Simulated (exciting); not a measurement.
Two BSE runs for the F K edge of KAsF6, space group R-3m. Run A: exciting, all-electron LAPW+lo, LDA, exchange and screened direct term (singlet BSE), 3×3×3 shifted k points, 43 conduction bands, |G+q| up to 3 bohr⁻¹, full RPA screening with nempty = 75, Lorentzian half width 0.45 eV. Run B has a fault in its input.

Energy from the Kohn–Sham onset, core level to the lowest empty state found on the meshes used; one zero for both, scaled to A's maximum:

| E (eV) | A | B |
| --- | --- | --- |
| -9.0 | 0.01 | 0.01 |
| -8.5 | 0.01 | 0.01 |
| -8.0 | 0.02 | 0.01 |
| -7.5 | 0.02 | 0.01 |
| -7.0 | 0.03 | 0.01 |
| -6.5 | 0.04 | 0.01 |
| -6.0 | 0.07 | 0.01 |
| -5.5 | 0.12 | 0.01 |
| -5.0 | 0.27 | 0.02 |
| -4.5 | 0.76 | 0.02 |
| -4.0 | 0.79 | 0.03 |
| -3.5 | 0.28 | 0.04 |
| -3.0 | 0.13 | 0.06 |
| -2.5 | 0.08 | 0.10 |
| -2.0 | 0.06 | 0.22 |
| -1.5 | 0.06 | 0.61 |
| -1.0 | 0.06 | 0.91 |
| -0.5 | 0.07 | 0.34 |
| 0.0 | 0.08 | 0.15 |
| 0.5 | 0.11 | 0.09 |
| 1.0 | 0.21 | 0.06 |
| 1.5 | 0.52 | 0.06 |
| 2.0 | 0.63 | 0.07 |
| 2.5 | 0.54 | 0.06 |
| 3.0 | 0.35 | 0.06 |
| 3.5 | 0.33 | 0.08 |
| 4.0 | 0.29 | 0.13 |
| 4.5 | 0.32 | 0.28 |
| 5.0 | 0.39 | 0.62 |
| 5.5 | 0.51 | 0.60 |
| 6.0 | 0.47 | 0.47 |
| 6.5 | 0.37 | 0.34 |
| 7.0 | 0.31 | 0.30 |
| 7.5 | 0.30 | 0.28 |
| 8.0 | 0.34 | 0.30 |
| 8.5 | 0.29 | 0.35 |
| 9.0 | 0.22 | 0.51 |
| 9.5 | 0.18 | 0.58 |
| 10.0 | 0.18 | 0.47 |
| 10.5 | 0.19 | 0.43 |
| 11.0 | 0.19 | 0.39 |
| 11.5 | 0.17 | 0.38 |
| 12.0 | 0.16 | 0.34 |
| 12.5 | 0.12 | 0.25 |
| 13.0 | 0.11 | 0.19 |
| 13.5 | 0.11 | 0.18 |
| 14.0 | 0.11 | 0.19 |
| 14.5 | 0.10 | 0.20 |
| 15.0 | 0.10 | 0.18 |
| 15.5 | 0.11 | 0.16 |
| 16.0 | 0.11 | 0.13 |
| 16.5 | 0.13 | 0.11 |
| 17.0 | 0.15 | 0.11 |
| 17.5 | 0.16 | 0.11 |
| 18.0 | 0.19 | 0.11 |
| 18.5 | 0.18 | 0.12 |
| 19.0 | 0.18 | 0.12 |
| 19.5 | 0.17 | 0.12 |
| 20.0 | 0.15 | 0.14 |
| 20.5 | 0.14 | 0.16 |
| 21.0 | 0.14 | 0.18 |
| 21.5 | 0.15 | 0.19 |
| 22.0 | 0.14 | 0.20 |
| 22.5 | 0.14 | 0.20 |
| 23.0 | 0.12 | 0.18 |

What most likely went wrong in run B?

The basis cutoff rgkmax is far too low (basis cutoff rgkmax from 6.5 to 3.5). The spectrum differs from run A by 93 % r.m.s. Moving the earlier curve by +3.2 eV leaves 19 %. The highest maximum lies at -1.1 eV (1.00), against -4.3 eV (1.00). The first bright state moves from -4.24 to -1.14 eV. The lowest bare transition of this run lies at 3.03 eV, against 0.19. A small basis shifts bands and core levels against each other. Other settings could leave a like mark; this is the change that was made.

Wall times in the study that this comes from, which may hold more runs than are used here (exciting, LDA, LAPW, KAsF6, 8 atoms, k-mesh 3×3×3), all on 4 MPI ranks of Arm Neoverse V2, shared host:

| run | empty bands | runs | wall time |
| --- | --- | --- | --- |
| SCF | – | 2 | 2.4 to 4.9 min each |
| core-level BSE | 43 | 1 | 23 min |
| SCF (altered settings) | – | 1 | 58 s |
| core-level BSE (altered settings) | 43 | 1 | 10 min |

Each time is that of one step. Some steps read the files of earlier runs, which need not all be listed here.

[Hosts, paths, dates, database ids (printed as entryN), source tags and the programs' standing remarks are cut or masked in the printed files.]
